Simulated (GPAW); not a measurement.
# Na on a Li site in LiC: the Na K absorption edge, part 3 of 3

What would an atomic-resolution core-loss or X-ray measurement see at and around this defect? System: Na on a Li site in LiC.

GPAW 26.7.0; X-ray absorption from dipole matrix elements to empty bands, plane-wave PAW LDA.

So far. Step 5 (Spectrum with XCH, Na atom 13): Main maxima below 24 eV (height): 0.6 eV (0.75), 4.2 eV (1.22), 7.9 eV (1.31) and 12.8 eV (1.62). A K edge sees empty p states on the absorber. Step 5 (Spectrum with XCH, Na atom 13): The total-energy difference is 1076.02 eV. One term is added: -11.92 eV, since the hole is spin-paired here and a spin-polarised one costs that much less in the free atom (computed apart). The photon energy is then 1064.10 eV. The tabulated edge of the element is 1070.8 eV.

## 7. Spectrum with XCH, C atom 6

The holes are 6.6 Å apart. The excited electron is kept in the cell, where it fills the lowest empty states and screens the hole. After the field has converged, empty bands are computed with the density fixed and the dipole matrix elements are summed.

The absorber has 1 C at 1.25 Å, 3 Li at 2.20 to 2.26 Å, 1 Na at 2.40 Å and 2 Li at 2.54 Å (7-fold; 2.4 Å from the defect atom).

File xas.py:

```python
import numpy as np
from ase import Atoms
from ase.parallel import parprint, paropen
from gpaw import GPAW, PW, FermiDirac, Mixer, MixerDif, setup_paths
from gpaw.test import gen
setup_paths.insert(0, '.')
gen('C', name='fch1s', xcname='LDA', corehole=(1, 0, 1), write_xml=True)
from gpaw.mpi import world
world.barrier()

atoms = Atoms('C12NaLi11',
    cell=[[-5.478, 2.4156, 2.7172],
     [-5.478, -2.4156, -2.7172],
     [0, -4.8312, 5.4344]],
    scaled_positions=[[0.4358749, 0.5646642, 0.5644764],
     [0.5871547, 0.7302418, 0.0588907],
     [0.7593402, 0.9072958, 0.5633475],
     [0.9354428, 0.0785679, 0.0593204],
     [0.1014347, 0.2298281, 0.564537],
     [0.2954089, 0.3702671, 0.0780852],
     [0.0624883, 0.9481863, 0.928771],
     [0.2307827, 0.0976039, 0.4362302],
     [0.39607, 0.2695967, 0.9263765],
     [0.5680136, 0.4359049, 0.435833],
     [0.7175991, 0.6029907, 0.9285305],
     [0.910384, 0.7557416, 0.4618682],
     [0.9637287, 0.7018084, 0.1308997],
     [0.1343706, 0.869293, 0.629854],
     [0.2946563, 0.0363237, 0.1322289],
     [0.4624147, 0.2040147, 0.6295106],
     [0.6289252, 0.3713697, 0.132331],
     [0.7967026, 0.5314718, 0.6295109],
     [0.36913, 0.6298519, 0.8634583],
     [0.5289513, 0.7967407, 0.3723232],
     [0.6982349, 0.9678294, 0.8650407],
     [0.8694173, 0.1374751, 0.372325],
     [0.0357839, 0.296438, 0.8635788],
     [0.2107169, 0.4549815, 0.3779518]],
    pbc=True)
atoms.calc = calc = GPAW(legacy_gpaw=True, mode=PW(450, force_complex_dtype=True), xc='LDA', setups={5: 'fch1s'},
    kpts={'size': (2, 2, 2), 'gamma': True}, occupations=FermiDirac(0.04),
    charge=-1, mixer=Mixer(0.1, 5, 50), maxiter=150,
    convergence={'density': 0.0001, 'eigenstates': 1e-6}, txt='scf.txt')
energy = atoms.get_potential_energy() + calc.get_reference_energy()
ef = calc.get_fermi_level()
out = dict(energy=energy, fermi=ef, forces=atoms.get_forces().tolist())
parprint(f'all-electron energy {energy:.4f} eV, Fermi level {ef:.4f} eV')
ev = np.array([[calc.get_eigenvalues(k, s) for k in range(len(calc.get_ibz_k_points()))] for s in range(calc.get_number_of_spins())])
out['homo'], out['lumo'], out['counts'] = ev[ev < ef].max(), ev[ev > ef].min(), sorted(set((ev < ef).sum((0, 2)).tolist()))
out['filled'] = (ev[:, 0] < ef).sum(1).tolist()

from ase.units import Ha
from gpaw.xas import dipole_matrix_elements
nb = int(calc.get_number_of_electrons() / 2) + 135
top, nb = nb, nb + 8 + nb // 12
nscf = calc.fixed_density(kpts={'size': (3, 3, 2), 'gamma': True}, nbands=nb,
    convergence={'bands': top, 'eigenstates': 5e-3}, maxiter=60, txt='nscf.txt')
cell = atoms.cell.array
ops = [cell.T @ U.T @ np.linalg.inv(cell.T) for U in nscf.wfs.kd.symmetry.op_scc]
filled = [33]  # bands filled in the ground state, by spin
E = np.arange(-6, 28, 0.1)
fwhm = np.interp(E, [4, 25], [0.9, 3.5])
Y, X, zero, highest = 0, 0, 1e9, 1e9
for spin in range(nscf.get_number_of_spins()):
    wfs = nscf.wfs
    mine = wfs.bd.get_slice()  # this rank's bands
    A = dipole_matrix_elements(wfs.setups[5])
    eps = np.zeros((wfs.kd.nibzkpts, nb))
    d = np.zeros((3, A.shape[1], wfs.kd.nibzkpts, nb), complex)
    for kpt in wfs.kpt_u:
        if kpt.s == spin and 5 in kpt.P_ani:
            eps[kpt.k, mine] = kpt.eps_n * Ha
            d[:, :, kpt.k, mine] = (kpt.weight * wfs.nspins / 2) ** 0.5 * np.inner(A, kpt.P_ani[5])
    world.sum(eps)
    world.sum(d)
    T = np.einsum('amkn,bmkn->abkn', d, d.conj()).real
    T = sum(np.einsum('ai,ijkn,bj->abkn', R, T, R) for R in ops) / len(ops)
    empty = np.ones_like(eps, bool) & (np.arange(nb) >= filled[spin])
    zero, highest = min(zero, eps[empty].min()), min(highest, eps[:, top - 1].min())
    lines = [(eps, T, empty)] if spin == 0 else lines + [(eps, T, empty)]
for eps, T, empty in lines:
    f = np.einsum('aakn->akn', T).reshape(3, -1)
    x = eps.ravel() - zero
    w = np.interp(x, E, fwhm) / 2.35482
    g = np.exp(-0.5 * ((E[:, None] - x) / w) ** 2) / (w * (2 * np.pi) ** 0.5)
    Y = Y + (f * empty.ravel()) @ g.T
    X = X + (f * ~empty.ravel()) @ g.T
out.update(E=E.round(2).tolist(), xas=Y.tolist(), xes=X.tolist(), zero=zero, valid=highest - zero, nk=len(eps), nb=nb)
for i in range(0, len(E), 10):
    parprint(f'{E[i]:7.2f}', *(f'{v:10.3e}' for v in Y[:, i]))
import json
with paropen('out.json', 'w') as f:
    json.dump(out, f)
```

Command:

```console
$ OMP_NUM_THREADS=1 mpirun -n 4 gpaw python xas.py
```

Numbers of over 12 decimals in the logs are rounded to 6 here.

The program printed:

```text
Input parameters:
  charge: -1
  convergence: {density: 0.0001,
                eigenstates: 1e-06}
  kpts: {gamma: True,
         size: (2, 2, 2)}
  maxiter: 150
  mixer: {backend: pulay,
          beta: 0.1,
          method: separate,
          nmaxold: 5,
          weight: 50}
  mode: {ecut: 450.000000,
         force_complex_dtype: True,
         name: pw}
  occupations: {fixmagmom: False,
[...]
*p    :     0.211676
*d    :     0.000000
--------------------------------

Diagonalizing with gridspacing h=0.050

state   all-electron     PAW
-------------------------------
2s:      -1.088966    -1.089850
2p:      -0.788324    -0.789871
*d:                   -0.068511
*f:                   -0.014334
-------------------------------
all-electron energy -18675.7338 eV, Fermi level 3.1665 eV
[...]
26.00  1.511e-04  1.699e-04  1.378e-04
  27.00  1.349e-04  1.527e-04  1.414e-04
[key lines of the parts left out:]
Converged after 17 iterations.
Dipole moment: (-3.013653, 1.178816, -2.438391) |e|*Ang
Free energy:   -157.204907
Fermi level: 3.16646
```

Wall time 89 s (4 MPI ranks of Arm Neoverse V1, shared host); peak memory 0.4 GiB.

The C K spectrum, C atom 6, excited-electron core hole (neutral cell) (energy from the bottom of the conduction band, which holds the excited electron; intensity scaled to a mean of 1 over the first 20 eV):

| E (eV) | isotropic | ε ∥ x | ε ∥ y | ε ∥ z |
| --- | --- | --- | --- | --- |
| -2.00 | 0.00 | 0.00 | 0.00 | 0.00 |
| -1.25 | 0.00 | 0.01 | 0.00 | 0.01 |
| -0.50 | 0.80 | 1.17 | 0.09 | 1.15 |
| 0.25 | 4.83 | 6.34 | 0.54 | 7.61 |
| 1.00 | 1.92 | 2.23 | 0.19 | 3.33 |
| 1.75 | 1.08 | 1.82 | 0.13 | 1.30 |
| 2.50 | 0.99 | 2.05 | 0.18 | 0.75 |
| 3.25 | 0.68 | 1.16 | 0.14 | 0.74 |
| 4.00 | 0.67 | 0.89 | 0.33 | 0.77 |
| 4.75 | 0.63 | 0.96 | 0.53 | 0.40 |
| 5.50 | 0.59 | 0.77 | 0.57 | 0.42 |
| 6.25 | 0.70 | 0.87 | 0.54 | 0.67 |
| 7.00 | 0.85 | 0.94 | 0.52 | 1.09 |
| 7.75 | 1.10 | 1.44 | 0.80 | 1.04 |
| 8.50 | 1.23 | 1.78 | 0.95 | 0.96 |
| 9.25 | 1.07 | 1.24 | 0.83 | 1.14 |
| 10.00 | 0.86 | 0.79 | 0.56 | 1.23 |
| 10.75 | 0.80 | 0.76 | 0.40 | 1.24 |
| 11.50 | 0.80 | 0.84 | 0.39 | 1.17 |
| 12.25 | 0.68 | 0.73 | 0.43 | 0.88 |
| 13.00 | 0.57 | 0.50 | 0.57 | 0.64 |
| 13.75 | 0.57 | 0.34 | 0.82 | 0.54 |
| 14.50 | 0.62 | 0.31 | 1.05 | 0.51 |
| 15.25 | 0.72 | 0.36 | 1.28 | 0.52 |
| 16.00 | 0.87 | 0.45 | 1.60 | 0.55 |
| 16.75 | 1.01 | 0.55 | 1.90 | 0.58 |
| 17.50 | 1.07 | 0.60 | 1.99 | 0.63 |
| 18.25 | 1.05 | 0.60 | 1.87 | 0.69 |
| 19.00 | 1.00 | 0.57 | 1.68 | 0.74 |
| 19.75 | 0.93 | 0.56 | 1.50 | 0.73 |
| 20.50 | 0.87 | 0.57 | 1.36 | 0.67 |
| 21.25 | 0.81 | 0.60 | 1.24 | 0.59 |
| 22.00 | 0.77 | 0.64 | 1.13 | 0.53 |
| 22.75 | 0.74 | 0.68 | 1.03 | 0.52 |
| 23.50 | 0.72 | 0.71 | 0.93 | 0.53 |
| 24.25 | 0.70 | 0.71 | 0.84 | 0.54 |
| 25.00 | 0.67 | 0.68 | 0.76 | 0.55 |

Main maxima below 24 eV (height): 0.3 eV (4.88), 8.4 eV (1.23) and 17.7 eV (1.08). 

The total-energy difference is 286.76 eV. One term is added: -6.67 eV, since the hole is spin-paired here and a spin-polarised one costs that much less in the free atom (computed apart). The photon energy is then 280.09 eV. The functional leaves an error in such absolute values: in the free atom LDA prices this hole 2.9 eV below PBE (computed apart), and PBE is itself good to a few eV.

## 8. Spectrum with XCH, C atom 1

The holes are 6.6 Å apart. The excited electron is kept in the cell, where it fills the lowest empty states and screens the hole. After the field has converged, empty bands are computed with the density fixed and the dipole matrix elements are summed.

The absorber has 1 C at 1.25 Å, 2 Li at 2.17 to 2.20 Å and 4 Li at 2.35 to 2.39 Å (7-fold; 4.5 Å from the defect atom).

Edit xas.py of step 7 so:

```diff
@@ -39,3 +39,3 @@
     pbc=True)
-atoms.calc = calc = GPAW(legacy_gpaw=True, mode=PW(450, force_complex_dtype=True), xc='LDA', setups={5: 'fch1s'},
+atoms.calc = calc = GPAW(legacy_gpaw=True, mode=PW(450, force_complex_dtype=True), xc='LDA', setups={0: 'fch1s'},
     kpts={'size': (2, 2, 2), 'gamma': True}, occupations=FermiDirac(0.04),
@@ -66,3 +66,3 @@
     mine = wfs.bd.get_slice()  # this rank's bands
-    A = dipole_matrix_elements(wfs.setups[5])
+    A = dipole_matrix_elements(wfs.setups[0])
     eps = np.zeros((wfs.kd.nibzkpts, nb))
@@ -70,5 +70,5 @@
     for kpt in wfs.kpt_u:
-        if kpt.s == spin and 5 in kpt.P_ani:
+        if kpt.s == spin and 0 in kpt.P_ani:
             eps[kpt.k, mine] = kpt.eps_n * Ha
-            d[:, :, kpt.k, mine] = (kpt.weight * wfs.nspins / 2) ** 0.5 * np.inner(A, kpt.P_ani[5])
+            d[:, :, kpt.k, mine] = (kpt.weight * wfs.nspins / 2) ** 0.5 * np.inner(A, kpt.P_ani[0])
     world.sum(eps)
```

The program printed:

```text
Input parameters:
  charge: -1
  convergence: {density: 0.0001,
                eigenstates: 1e-06}
  kpts: {gamma: True,
         size: (2, 2, 2)}
  maxiter: 150
  mixer: {backend: pulay,
          beta: 0.1,
          method: separate,
          nmaxold: 5,
          weight: 50}
  mode: {ecut: 450.000000,
         force_complex_dtype: True,
         name: pw}
  occupations: {fixmagmom: False,
[...]
*p    :     0.211676
*d    :     0.000000
--------------------------------

Diagonalizing with gridspacing h=0.050

state   all-electron     PAW
-------------------------------
2s:      -1.088966    -1.089850
2p:      -0.788324    -0.789871
*d:                   -0.068511
*f:                   -0.014334
-------------------------------
all-electron energy -18675.7070 eV, Fermi level 3.1214 eV
[...]
26.00  1.541e-04  1.782e-04  1.376e-04
  27.00  1.422e-04  1.662e-04  1.554e-04
[key lines of the parts left out:]
Converged after 16 iterations.
Dipole moment: (-3.411024, 1.332060, -2.691774) |e|*Ang
Free energy:   -157.174388
Fermi level: 3.12138
```

The job ended after 88 s (4 MPI ranks; peak memory 0.4 GiB).

The C K spectrum, C atom 1, excited-electron core hole (neutral cell) (energy from the bottom of the conduction band, which holds the excited electron; intensity scaled to a mean of 1 over the first 20 eV):

| E (eV) | isotropic | ε ∥ x | ε ∥ y | ε ∥ z |
| --- | --- | --- | --- | --- |
| -2.0 | 0.00 | 0.00 | 0.00 | 0.00 |
| -1.0 | 0.03 | 0.05 | 0.00 | 0.05 |
| 0.0 | 3.70 | 5.13 | 0.02 | 5.96 |
| 1.0 | 1.79 | 2.43 | 0.11 | 2.83 |
| 2.0 | 1.23 | 1.79 | 0.21 | 1.68 |
| 3.0 | 0.92 | 1.74 | 0.13 | 0.90 |
| 4.0 | 0.58 | 0.99 | 0.20 | 0.54 |
| 5.0 | 0.49 | 0.75 | 0.44 | 0.29 |
| 6.0 | 0.64 | 0.91 | 0.60 | 0.40 |
| 7.0 | 0.83 | 1.04 | 0.60 | 0.85 |
| 8.0 | 1.25 | 1.50 | 1.01 | 1.24 |
| 9.0 | 1.19 | 1.47 | 0.86 | 1.24 |
| 10.0 | 0.94 | 0.92 | 0.52 | 1.39 |
| 11.0 | 0.99 | 0.94 | 0.39 | 1.66 |
| 12.0 | 0.94 | 0.77 | 0.61 | 1.46 |
| 13.0 | 0.71 | 0.43 | 0.90 | 0.81 |
| 14.0 | 0.61 | 0.28 | 1.07 | 0.46 |
| 15.0 | 0.63 | 0.29 | 1.26 | 0.36 |
| 16.0 | 0.75 | 0.37 | 1.51 | 0.36 |
| 17.0 | 0.87 | 0.49 | 1.72 | 0.40 |
| 18.0 | 0.91 | 0.57 | 1.71 | 0.45 |
| 19.0 | 0.85 | 0.59 | 1.49 | 0.48 |
| 20.0 | 0.79 | 0.57 | 1.34 | 0.46 |
| 21.0 | 0.75 | 0.56 | 1.28 | 0.41 |
| 22.0 | 0.72 | 0.59 | 1.20 | 0.39 |
| 23.0 | 0.70 | 0.65 | 1.03 | 0.41 |
| 24.0 | 0.67 | 0.69 | 0.87 | 0.45 |
| 25.0 | 0.65 | 0.68 | 0.77 | 0.50 |

Main maxima below 24 eV (height): 0.3 eV (4.74), 8.4 eV (1.30) and 17.8 eV (0.91). 

The total-energy difference is 286.78 eV. With the free-atom term of -6.67 eV for this edge, the photon energy is 280.11 eV.

## 9. The sites side by side

| atom | surroundings | onset shift (eV) | energy of the highest intensity below 16 eV |
| --- | --- | --- | --- |
| 6 | 1 C at 1.25 Å, 3 Li at 2.20 to 2.26 Å, 1 Na at 2.40 Å and 2 Li at 2.54 Å (7-fold; 2.4 Å from the defect atom) | +0.00 | 0.3 |
| 1 | 1 C at 1.25 Å, 2 Li at 2.17 to 2.20 Å and 4 Li at 2.35 to 2.39 Å (7-fold; 4.5 Å from the defect atom) | +0.03 | 0.3 |

On one energy scale, from the first site's zero:

| E (eV) | atom 6 | atom 1 |
| --- | --- | --- |
| -2.0 | 0.00 | 0.00 |
| -1.0 | 0.04 | 0.03 |
| 0.0 | 3.86 | 3.52 |
| 1.0 | 1.92 | 1.89 |
| 2.0 | 1.01 | 1.23 |
| 3.0 | 0.78 | 0.94 |
| 4.0 | 0.67 | 0.58 |
| 5.0 | 0.60 | 0.49 |
| 6.0 | 0.66 | 0.63 |
| 7.0 | 0.85 | 0.82 |
| 8.0 | 1.17 | 1.24 |
| 9.0 | 1.14 | 1.20 |
| 10.0 | 0.86 | 0.95 |
| 11.0 | 0.81 | 0.99 |
| 12.0 | 0.73 | 0.95 |
| 13.0 | 0.57 | 0.72 |
| 14.0 | 0.58 | 0.61 |
| 15.0 | 0.68 | 0.63 |
| 16.0 | 0.87 | 0.74 |
| 17.0 | 1.04 | 0.87 |
| 18.0 | 1.07 | 0.91 |
| 19.0 | 1.00 | 0.86 |
| 20.0 | 0.91 | 0.79 |
| 21.0 | 0.83 | 0.75 |
| 22.0 | 0.77 | 0.72 |
| 23.0 | 0.74 | 0.70 |
| 24.0 | 0.71 | 0.67 |
| 25.0 | 0.67 | 0.65 |

## 10. Results

```
absorber and edge                               : Na K, atom 13 of the ground-state input (counted from 1)
surroundings                                    : 2 C at 2.39 Å, 2 C at 2.49 Å, 2 C at 2.50 Å and 1 Li at 2.68 Å (7-fold; the defect atom itself)
highest intensity below 16 eV                   : 12.8 eV above the zero, height 1.62
photon energy of the zero, with the added terms : 1064.1 eV (raw 1076.0 eV; LDA puts this hole about 6 eV below PBE, itself good to a few eV)
```

**Reading.** The Na K edge of atom 13, with 2 C at 2.39 Å, 2 C at 2.49 Å, 2 C at 2.50 Å and 1 Li at 2.68 Å (7-fold; the defect atom itself), has its highest intensity of the first 16 eV at 12.8 eV above the zero, near 1077 eV in photon energy (LDA puts this hole about 6 eV below PBE, itself good to a few eV), 1.6 times the mean level of the first 20 eV (Gaussian full width 0.9 eV up to 4 eV, rising linearly to 3.5 eV at 25 eV). The C K spectra of the 2 sites differ in shape by up to 10 % r.m.s. after the best shift, and their zeros spread over 0.03 eV. At the Na K edge of atom 13 polarisation matters most near 3.8 eV, where the curves differ by 2.0 on this scale. In so small a cell the defects form an ordered array, and no site is far from one. The mesh is coarse (0.44 Å⁻¹ between points), so small maxima may be mesh ripples.

[Banner, clock and machine lines of the logs are left out without a mark of their own.]

[Logs are printed without paths, hosts, clocks, repeated set-up lines and the standing remarks that a program may print on its own settings, such as how far it seeks lower states.]

[Hosts, paths, dates, database ids (printed as entryN), source tags and the programs' standing remarks are cut or masked in the printed files.]

[Lists of maxima count a maximum above −3 eV only where it reaches 4 % of the highest in the window and stands out from its surroundings by 2 % of it (1.5 % where it reaches 55 %); shoulders and weaker maxima are passed over, and of the rest the first, up to two pre-edge ones and the few strongest are named.]
